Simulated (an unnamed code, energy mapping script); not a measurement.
## GdSe: J from the energies of magnetic orders

Aim: the exchange couplings of GdSe from the energies of a few collinear orders, and the ordering temperature that they give.

Program: the unnamed code. Level of theory: PBE with U = 6 eV on Gd f, ortho-atomic projectors; plane waves, U on orthogonalised atomic orbitals unless named otherwise, collinear spin, no spin–orbit coupling. Results are calculated unless marked as measured.

## 1. Set-up

It takes space group Fm-3m (No. 225, cubic). Conventional cell: a = 5.771 Å, b = 5.771 Å, c = 5.771 Å, α = 90.00°, β = 90.00°, γ = 90.00°. Nearest to Gd lie 6 Se at 2.89 Å. Nearest to Se lie 6 Gd at 2.89 Å. Farther neighbours and most contacts between anions are not listed.

A Hubbard U penalises fractional filling of the shell. It raises the cost of virtual hops to the neighbours, so couplings that rest on such hops usually weaken.

## 2. Which atoms carry moments

One run in the crystal's own cell, under PBE with U = 5.7 eV on Gd f, ortho-atomic projectors, shows which elements keep a moment. Transition or f elements with 0.3 μB or more enter the spin model; moments induced on other atoms do not.

Contents of input.yaml:

```yaml
crystal:
  lattice:
    - [0.0, 2.8855, 2.8855]
    - [2.8855, 0.0, 2.8855]
    - [2.8855, 2.8855, 0.0]
  atoms:
    - { symbol: Gd, position: [0.0, 0.0, 0.0], spin: 7.0 }
    - { symbol: Se, position: [0.5, 0.5, 0.5] }
magnetization:
  spin_polarized: true
kpoints:
  mp_grid: { grid: [8, 8, 8] }
hamiltonian:
  xc: pbe
  hubbard:
    sites: [{ species: Gd, l: f, u_eff: 5.7 }]
    projectors: ortho-atomic
scf:
  occupations: { method: fermi_dirac, width: 0.05 }
output:
  eigenvalues: true
```

On the command line:

```sh
$ dft run input.yaml --threads 4 --pin off --max-ram 8192MiB --backend cpu --events-out ev --progress --plain --runs-dir out
```

Numbers of over 12 decimals in the logs are rounded to 6 here.

Log:

```text
Engine: dft, aarch64-unknown-linux-gnu
Pseudopotentials: kind: paw
Pseudopotential: Gd, paw, valence charge 18, recommended cutoff 420 eV (normal), Gd.paw
Pseudopotential: Se, paw, valence charge 16, recommended cutoff 420 eV (normal), Se.paw
Functional definition: PBE
  parameter kappa = 0.804
  parameter beta = 0.066725
  exchange = pbe_x(kappa = kappa, mu = beta*pi^2/3)
  correlation = pbe_c(beta = beta)
Crystal: 2 atoms, lattice volume = 48.050 Å³
Basis set: ecut = 420 eV, 941 PW (Γ)
Bands: 25, of which v1, the nominal top of the filled ones, is band 17 counted from 1 (16 counted from 0)
Symmetry: 48 space group operations
Space group: Fm-3m (ITA 225), of the structure as read, at distance tolerance 3.6e-5 Å
Magnetic group: BNS 225.116 (UNI 1618), of the structure as read, at distance tolerance 3.6e-5 Å
k-points: 29 of 512
Non-local potential: Gd, projectors of the file, l = 0: 3, l = 1: 2, l = 2: 2, l = 3: 3
Non-local potential: Se, projectors of the file, l = 0: 2, l = 1: 2, l = 2: 3, l = 3: 1
PAW form: soft (Blöchl's): semilocal exchange-correlation on the pseudo side does not see the compensation charge
PAW one-centre angular grid: Gd, 590 points (default); XC on 64 Gauss nodes
PAW one-centre angular grid: Se, 590 points (default); XC on 64 Gauss nodes
Initial density: superposition of atomic densities (chi_scale 0.1, normalization cell, long waves kept (reshape's long-wave potential 0.00 eV rms))
Starting moments: Σ|m| = 7 μB on 1 of 2 sites
Initial wavefunctions: pseudopotential atomic-orbital guess
Functional: x = pbe(κ = 0.804, μ = 0.219515), c = pbe(β = 0.066725)
SCF iter   1: F=—  HF=-14805.629495 eV  |F-HF|=—  |Δ(HF+E_count)|=         —  Δρ=4.59e-2 (↑4.59e-2 ↓3.14e-2)  dr2=4.31e0  dr2_m=1.39e-1  M=6.901 μB ∫|m|=7.021 μB  β_m=0.30  ethr=3.10e-3  ⟨swp⟩=5.6  Hψ=5631  notcnv=0
Mixer restart at iter 1: flushing history
preconditioner: auto → Kerker (q_TF=auto, 2.575 Å⁻¹)  [metal: Δε(μ)=0.020 eV  Ē_g=13.511 eV  σ=0.050 eV  W_gap=0.10  n_scr=14 (ndim 8)  ℏωp=25.1 eV  f_vac=0.000  D(μ)=3.41/eV (n_scr^D=26)]
spin=Collinear: Kerker preconditioning applied to the charge; magnetization (m = ρ↑ − ρ↓) channel mixes plain (no charge-response kernel on spin).
SCF iter   2: F=—  HF=-14804.804139 eV  |F-HF|=—  |Δ(HF+E_count)|=   8.25e-1  Δρ=2.97e-2 (↑2.97e-2 ↓2.49e-2)  dr2=1.74e0  dr2_m=9.63e-2  M=6.941 μB ∫|m|=7.048 μB  β_m=0.51  ethr=3.10e-3  ⟨swp⟩=3.3  Hψ=2901  notcnv=0  defer=11
SCF iter   3: F=—  HF=-14804.394317 eV  |F-HF|=—  |Δ(HF+E_count)|=   4.10e-1  Δρ=1.45e-2 (↑1.12e-2 ↓1.45e-2)  dr2=1.51e-1  dr2_m=4.11e-2  M=7.053 μB ∫|m|=7.135 μB  β_m=0.60  ethr=3.10e-3  ⟨swp⟩=3.3  Hψ=2638  notcnv=0  defer=11
[...]
SCF iter   7: F=—  HF=-14804.647889 eV  |F-HF|=—  |Δ(HF+E_count)|=   1.01e-3  Δρ=4.04e-4 (↑1.80e-4 ↓4.04e-4)  dr2=8.16e-5  dr2_m=2.83e-5  M=7.260 μB ∫|m|=7.338 μB  β_m=0.91  ethr=8.68e-7  ⟨swp⟩=2.0  Hψ=2600  notcnv=0  defer=173
SCF iter   8: F=—  HF=-14804.647966 eV  |F-HF|=—  |Δ(HF+E_count)|=   7.65e-5  Δρ=6.74e-5 (↑4.12e-5 ↓6.74e-5)  dr2=2.68e-6  dr2_m=2.84e-7  M=7.262 μB ∫|m|=7.342 μB  β_m=0.95  ethr=2.40e-7  ⟨swp⟩=2.0  Hψ=2380  notcnv=0  defer=173
SCF iter   9: F=—  HF=-14804.647966 eV  |F-HF|=—  |Δ(HF+E_count)|=   3.43e-7  Δρ=1.51e-5 (↑1.17e-5 ↓1.51e-5)  dr2=2.36e-7  dr2_m=3.44e-8  M=7.262 μB ∫|m|=7.342 μB  β_m=0.98  ethr=7.89e-9  ⟨swp⟩=2.1  Hψ=2367  notcnv=0  defer=173
SCF iter  10: F=—  HF=-14804.647966 eV  |F-HF|=—  |Δ(HF+E_count)|=   2.59e-7  Δρ=3.98e-6 (↑3.98e-6 ↓3.79e-6)  dr2=1.54e-8  dr2_m=3.81e-9  M=7.263 μB ∫|m|=7.342 μB  β_m=0.99  ethr=6.95e-10  ⟨swp⟩=2.0  Hψ=2424  notcnv=0  defer=173
SCF iter  11: F=-14804.647966 eV  HF=-14804.647966 eV  |F-HF|=1.74e-9  |Δ(HF+E_count)|=   6.67e-9  Δρ=9.74e-7 (↑9.74e-7 ↓7.52e-7)  dr2=1.72e-9  dr2_m=1.43e-11  M=7.263 μB ∫|m|=7.342 μB  ethr=4.52e-11  ⟨swp⟩=5.4  Hψ=6098  notcnv=0
SCF 1 converged in 11 iterations: F = -14804.647966 eV  dr2 = 1.72e-9
[...]
SCF converged after 11 iterations
Magnetization: 7.2625 μB (20.6313 up, 13.3687 down)
Absolute magnetization: 7.3387 μB (∫|ρ↑−ρ↓|, with the PAW one-centre terms)
Spin contamination: 0.0100 ħ² per cell (⟨S²⟩ above its minimum at these occupations)
Per-site moments (μB) at R_I (Å): [(7.087585, 1.19026875), (-0.035489, 1.19026875)]
Free energy (F): -14804.647966 eV
Harris-Foulkes:  -14804.647966 eV  (|F-HF|=1.74e-9)
Internal energy: -14804.640670 eV  (E = F + TS)
E sigma→0 (E₀):  -14804.644318 eV
Entropy (-TS):   -0.007296 eV (-3.648 meV/atom)
Fermi energy:    14.525445 eV
--- Per-component energies (eV) ---
  E_band       = -341.593877
  E_kinetic    = 528.075043
  E_local      = -4141.059133  (includes V_loc(G=0)·N_el)
  E_nonlocal   = -312.030847
  E_hartree    = 1920.170185
  E_xc         = -341.200476
  E_vxc        = -356.112524  (∫ρ·V_xc dr)
  E_hubbard    = 0.128393  (on-site DFT+U / exact-exchange correction)
  E_vhub       = -19.783116  (the Hubbard potential's part of the band-sum identity)
  E_paw        = -8358.022897  (= ΣΔE_a)
  E_vpaw       = 118.975531  (= ΣTr[D̂ρ^β])
  E_aug_tail   = -0.000609  (compensation charges beyond the density's cutoff)
  E_ewald      = -4100.700330
  E_smearing   = -0.007296  (= −TS)
  E_closure    = 0.000000  (closes the sum)
  Σ components = -14804.647966   (vs F -14804.647966, Δ=0.00e0)
--- Band table (eV; the first three rows and the last of 58) ---
  k-point 0 ↑: bands = [... 13 lower, 5.5536, 5.6145, 5.6145, 5.6145, 11.7934, 11.7934, 11.7934, 14.0147, ... 8 higher]
  k-point 1 ↑: bands = [... 13 lower, 5.5591, 5.6067, 5.6067, 5.6149, 10.7812, 11.2331, 11.2331, 14.2272, ... 8 higher]
  k-point 2 ↑: bands = [... 13 lower, 5.5733, 5.5890, 5.5890, 5.6157, 9.2775, 10.3745, 10.3745, 14.5922, ... 8 higher]
  k-point 28 ↓: bands = [... 13 lower, 15.4888, 15.4888, 16.5054, 16.5097, 16.5097, 16.5878, 16.6149, 16.8981, ... 8 higher]
Occupation matrices written to <dir>
```

Wall time 1.9 s (4 threads of Arm Neoverse V2, shared host); peak memory 0.42 GiB.

The column dr2 measures how far the density is from self-consistency, as an energy; F and HF (Harris–Foulkes) agree once it is small.

Spin moment in the sphere by atom:

```csv
atom,spin moment in the sphere (μB)
Gd1,7.09
Se2,-0.04
```

The run ends ferromagnetic; Gd carries the moments.

## 3. A run to fix the orbital filling

A corrected shell can settle in several orbital fillings. One parallel run, with an occupation width a fifth wider than the orders use, therefore is to supply the occupation matrices. All orders start from them.

input.yaml, the sections that differ from step 2:

```yaml
hamiltonian:
  xc: pbe
  hubbard:
    sites: [{ species: Gd, l: f, u_eff: 6.0 }]
    projectors: ortho-atomic
scf:
  occupations: { method: fermi_dirac, width: 0.06 }
# crystal, magnetization, kpoints, output: as in step 2
```

Log:

```text
[...]
Crystal: 2 atoms, lattice volume = 48.050 Å³
Basis set: ecut = 420 eV, 941 PW (Γ)
Bands: 25, of which v1, the nominal top of the filled ones, is band 17 counted from 1 (16 counted from 0)
Symmetry: 48 space group operations
[...]
k-points: 29 of 512
[...]
Starting moments: Σ|m| = 7 μB on 1 of 2 sites
[...]
SCF iter   1: F=—  HF=-14805.585589 eV  |F-HF|=—  |Δ(HF+E_count)|=         —  Δρ=4.60e-2 (↑4.60e-2 ↓3.14e-2)  dr2=4.25e0  dr2_m=1.47e-1  M=6.920 μB ∫|m|=7.038 μB  β_m=0.30  ethr=3.10e-3  ⟨swp⟩=5.8  Hψ=12864  notcnv=0  defer=2
[...]
SCF iter  10: F=-14804.643009 eV  HF=-14804.643009 eV  |F-HF|=4.22e-9  |Δ(HF+E_count)|=   9.46e-8  Δρ=2.04e-6 (↑1.60e-6 ↓2.04e-6)  dr2=6.10e-9  dr2_m=2.47e-10  M=7.266 μB ∫|m|=7.347 μB  ethr=2.94e-10  ⟨swp⟩=7.6  Hψ=6852  notcnv=0
SCF 1 converged in 10 iterations: F = -14804.643009 eV  dr2 = 6.10e-9
[...]
SCF converged after 10 iterations
Magnetization: 7.2664 μB (20.6332 up, 13.3668 down)
Absolute magnetization: 7.3433 μB (∫|ρ↑−ρ↓|, with the PAW one-centre terms)
[...]
Per-site moments (μB) at R_I (Å): [(7.090186, 1.19026875), (-0.035787, 1.19026875)]
Free energy (F): -14804.643009 eV
[...]
Internal energy: -14804.632384 eV  (E = F + TS)
E sigma→0 (E₀):  -14804.637697 eV
Entropy (-TS):   -0.010625 eV (-5.313 meV/atom)
Fermi energy:    14.527375 eV
[...]
--- Band table (eV; the first three rows and the last of 58) ---
  k-point 0 ↑: bands = [... 13 lower, 5.3904, 5.4512, 5.4512, 5.4512, 11.7924, 11.7924, 11.7924, 14.0126, ... 8 higher]
  k-point 1 ↑: bands = [... 13 lower, 5.3958, 5.4434, 5.4434, 5.4515, 10.7795, 11.2320, 11.2320, 14.2252, ... 8 higher]
  k-point 2 ↑: bands = [... 13 lower, 5.4101, 5.4257, 5.4257, 5.4524, 9.2748, 10.3737, 10.3737, 14.5901, ... 8 higher]
  k-point 28 ↓: bands = [... 13 lower, 15.5214, 15.5214, 16.6405, 16.6479, 16.6479, 16.7197, 16.7543, 17.0036, ... 8 higher]
Occupation matrices written to <dir>
```

Elapsed: 2.2 s, on 4 threads; peak memory 0.41 GiB; 6.3 s of CPU time.

This step gave:

```yaml
final_state: ferromagnetic
electrons_in_the_corrected_shells: 7.029 e
largest_moment: 7.09 μB
```

## 4. Order 1: parallel, cell A of 4 atoms

Each cell gets its own parallel run on the same mesh, so that most of the mesh error cancels in the differences.

Contents of input.yaml:

```yaml
crystal:
  lattice:
    - [0.0, -2.8855, -2.8855]
    - [-2.8855, 0.0, -2.8855]
    - [2.8855, 2.8855, -5.771]
  atoms:
    - { symbol: Gd, position: [0.5, 0.5, 0.5], spin: 7.0 }
    - { symbol: Gd, position: [0.0, 0.0, 0.0], spin: 7.0 }
    - { symbol: Se, position: [0.75, 0.75, 0.75] }
    - { symbol: Se, position: [0.25, 0.25, 0.25] }
magnetization:
  spin_polarized: true
kpoints:
  mp_grid: { grid: [8, 8, 8] }
hamiltonian:
  xc: pbe
  hubbard:
    sites:
      - { species: Gd, l: f, u_eff: 6.0 }
      - { site: 0, l: f, u_eff: 6.0, starting_ns: [{ spin: up, occupation_matrix: gd1_major }, { spin: down, occupation_matrix: gd1_minor }] }
      - { site: 1, l: f, u_eff: 6.0, starting_ns: [{ spin: up, occupation_matrix: gd1_major }, { spin: down, occupation_matrix: gd1_minor }] }
    projectors: ortho-atomic
    occupation_matrices:
      gd1_major:
        matrix:
          - [0.999, 0.0, 0.0, 0.0, 0.0, 0.0, 0.0]
          - [0.0, 0.999, 0.0, 0.0, 0.0, 0.0, 0.0]
          - [0.0, 0.0, 0.999, 0.0, 0.0, 0.0, 0.0]
          - [0.0, 0.0, 0.0, 0.999, 0.0, 0.0, 0.0]
          - [0.0, 0.0, 0.0, 0.0, 0.999, 0.0, 0.0]
          - [0.0, 0.0, 0.0, 0.0, 0.0, 0.999, 0.0]
          - [0.0, 0.0, 0.0, 0.0, 0.0, 0.0, 0.999]
      gd1_minor:
        matrix:
          - [0.008, 0.0, 0.0, 0.0, 0.0, 0.0, 0.0]
          - [0.0, 0.005, 0.0, 0.0, 0.0, -0.002, 0.0]
          - [0.0, 0.0, 0.005, 0.0, 0.0, 0.0, 0.002]
          - [0.0, 0.0, 0.0, 0.003, 0.0, 0.0, 0.0]
          - [0.0, 0.0, 0.0, 0.0, 0.002, 0.0, 0.0]
          - [0.0, -0.002, 0.0, 0.0, 0.0, 0.006, 0.0]
          - [0.0, 0.0, 0.002, 0.0, 0.0, 0.0, 0.006]
scf:
  occupations: { method: fermi_dirac, width: 0.05 }
output:
  eigenvalues: true
  write_density: true
  write_potential: true
  elf: true
  volumetric_format: npy
```

Log:

```text
Warning: crystal.symmetry: narrowed to the stabiliser of the occupation matrices — unitary ops 24 → 8; lowered by the specified shells (site 0, l: f), (site 1, l: f); largest admitted image defect 3.1e-15, smallest excluded 4.4e-4 — at a rounding scale rather than a splitting's, so precision (not physics) most likely lowered the group: (i) a fixed point transcribed at too few decimals — re-emit the block at full precision (to 7 decimals or more, rounded to nearest) from a symmetrised source (a converged report's `n_mat` / `n_mat_spinor`) (of a frozen-density pass: in the run whose state it reads); [rest of the remark cut]
[...]
Crystal: 4 atoms, lattice volume = 96.100 Å³
Basis set: ecut = 420 eV, 1901 PW (Γ)
Bands: 50, of which v1, the nominal top of the filled ones, is band 34 counted from 1 (33 counted from 0)
Symmetry: 8 space group operations
k-points: 150 of 512
[...]
Starting moments: Σ|m| = 14 μB on 2 of 4 sites
[...]
SCF iter   1: F=—  HF=-29611.269611 eV  |F-HF|=—  |Δ(HF+E_count)|=         —  Δρ=4.78e-2 (↑4.78e-2 ↓4.00e-2)  dr2=6.55e0  dr2_m=8.11e-1  M=14.213 μB ∫|m|=14.378 μB  β_m=1.00  ethr=3.10e-3  ⟨swp⟩=6.0  Hψ=49648  notcnv=0  defer=45
[...]
SCF iter   5: F=—  HF=-29609.276847 eV  |F-HF|=—  |Δ(HF+E_count)|=   1.80e-2  Δρ=1.04e-3 (↑1.04e-3 ↓9.47e-4)  dr2=4.19e-3  dr2_m=8.38e-5  M=14.470 μB ∫|m|=14.643 μB  β_m=0.30  ethr=3.63e-5  ⟨swp⟩=3.0  Hψ=38513  notcnv=0  defer=948
[...]
spin-set hold released at iteration 5 (site moments contracting): the magnetisation degrees of freedom join the quasi-Newton model from the next iteration; the mixer history was flushed
SCF iter   6: F=—  HF=-29609.277884 eV  |F-HF|=—  |Δ(HF+E_count)|=   1.04e-3  Δρ=9.05e-4 (↑9.05e-4 ↓7.75e-4)  dr2=3.74e-3  dr2_m=5.12e-5  M=14.471 μB ∫|m|=14.643 μB  β_m=0.61  ethr=6.16e-6  ⟨swp⟩=2.0  Hψ=26675  notcnv=0  defer=948
[...]
SCF iter  12: F=-29609.284375 eV  HF=-29609.284375 eV  |F-HF|=7.39e-9  |Δ(HF+E_count)|=   1.11e-7  Δρ=3.41e-6 (↑3.26e-6 ↓3.41e-6)  dr2=6.19e-8  dr2_m=6.63e-10  M=14.475 μB ∫|m|=14.647 μB  ethr=1.47e-10  ⟨swp⟩=8.6  Hψ=58386  notcnv=0
SCF 1 converged in 12 iterations: F = -29609.284375 eV  dr2 = 6.19e-8
[...]
SCF converged after 12 iterations
Magnetization: 14.4750 μB (41.2375 up, 26.7625 down)
Absolute magnetization: 14.6395 μB (∫|ρ↑−ρ↓|, with the PAW one-centre terms)
[...]
Per-site moments (μB) at R_I (Å): [(7.080819, 1.190269), (7.080819, 1.19026875), (-0.038952, 1.190269), (-0.038952, 1.19026875)]
Free energy (F): -29609.284375 eV
[...]
Internal energy: -29609.269415 eV  (E = F + TS)
E sigma→0 (E₀):  -29609.276895 eV
Entropy (-TS):   -0.014960 eV (-3.740 meV/atom)
Fermi energy:    14.549789 eV
[...]
--- Specified on-site occupations, and those of the state reported ---
  electrons in the specified blocks: 14.0560 specified, 14.0603 found
  site 1 (l=f) ↓: largest change of an orbital's occupation 0.0006; electrons 0.0350 specified, 0.0370 found; spectral distance 0.0009
[...]
site 1 (l=f) ↑: largest change of an orbital's occupation 0.0001; electrons 6.9930 specified, 6.9931 found; spectral distance 0.0003
[...]
--- Band table (eV; the first three rows and the last of 300) ---
  k-point 0 ↑: bands = [... 30 lower, 5.4522, 5.4527, 5.4552, 5.4876, 7.6659, 9.5542, 9.5542, 11.7940, ... 12 higher]
  k-point 1 ↑: bands = [... 30 lower, 5.4501, 5.4528, 5.4551, 5.4717, 7.7855, 9.6085, 9.6085, 11.4741, ... 12 higher]
  k-point 2 ↑: bands = [... 30 lower, 5.4444, 5.4444, 5.4531, 5.4548, 8.1234, 9.7690, 9.7690, 10.7839, ... 12 higher]
  k-point 149 ↓: bands = [... 30 lower, 16.6001, 16.6001, 16.6263, 16.6263, 16.6267, 16.6267, 16.7472, 16.7472, ... 12 higher]
Occupation matrices written to <dir>
```

It took 28 s on 4 threads; peak memory 1.3 GiB; 1.7 min of CPU time.

Spin moment in the sphere by atom:

```csv
atom,spin moment in the sphere (μB)
Gd1,7.08
Gd2,7.08
Se3,-0.04
Se4,-0.04
```

The run ends ferromagnetic.

Spin density in the ac plane at fractional y = 0.000, with atoms of Gd within 0.2 Å of it.

Values in e/Å³, 24 rows by 14 columns, each cell a mean:
```
11  8  2  0  0  0  0  0  0  0  0  0  2  6
 4  4  1  0  0  0  0  0  0  0  0  0  0  2
 0  0  0  0  0  0  0  0  0  0  0  0  0  0
 0  0  0  0  0  0  0  0  0  0  0  0  0  0
 0  0  0  0  0  0  0  0  0  0  0  0  0  0
 0  0  0  0  0  0  0  0  0  0  0  0  0  0
 0  0  0  0  0  0  0  0  0  0  0  0  0  0
 0  0  0  0  0  0  0  0  0  0  0  0  0  0
 0  0  0  0  0  0  0  0  0  0  0  0  0  0
 0  0  0  0  0  0  0  0  0  0  0  0  0  0
 0  0  0  0  0  0  0  0  0  0  0  0  0  0
 0  0  0  0  0  0  0  0  0  0  0  0  0  0
 0  0  0  0  0  0  0  0  0  0  0  0  0  0
 0  0  0  0  0  0  0  0  0  0  0  0  0  0
 0  0  0  0  0  0  0  0  0  0  0  0  0  0
 0  0  0  0  0  0  0  0  0  0  0  0  0  0
 0  0  0  0  0  0  0  0  0  0  0  0  0  0
 0  0  0  0  0  0  0  0  0  0  0  0  0  0
 0  0  0  0  0  0  0  0  0  0  0  0  0  0
 0  0  0  0  0  0  0  0  0  0  0  0  0  0
 0  0  0  0  0  0  0  0  0  0  0  0  0  0
 1  1  0  0  0  0  0  0  0  0  0  0  1  2
 8  4  1  0  0  0  0  0  0  0  0  0  4  8
14  8  2  0  0  0  0  0  0  0  0  0  4 11
```
Columns run along a (4.1 Å), rows up along c (7.1 Å). Atoms in or near the plane, at fractional coordinates: Gd at (0.00, 0.00).

ELF in the ac plane at fractional y = 0.000, with atoms of Gd within 0.2 Å of it. It is the smooth field of the valence electrons, not physical close to the nuclei.

Ten even steps from '0' (0.09) to '9' (0.83), each cell a mean:
```
57982001001698
99971023310389
88740146752026
34310278886201
00001589998730
00003689999863
20013689999985
31012578999986
21001357888875
20000135677654
10000012333322
00011000111111
11233221000000
23555543100000
35788876420001
46889988631001
36899999752001
25899999852000
01689999741000
10258898620022
64114777311478
98411354102799
79840011004897
27971000004895
```
Columns run along a (4.1 Å), rows up along c (7.1 Å). Atoms in or near the plane, at fractional coordinates: Gd at (0.00, 0.00).

(Continued in part 2 of 2.)

[Logs and program files are shortened in this print: banners, set-up blocks, solver, clock and traceback lines can be left out without a mark of their own.]

[Logs are printed without paths, hosts, clocks, repeated set-up lines and the standing remarks that a program may print on its own settings, such as how far it seeks lower states.]

[Hosts, paths, dates, database ids (printed as entryN), source tags and the programs' standing remarks are cut or masked in the printed files.]

[Where a cell is said to come from a database of computed structures, the database is the Materials Project.]
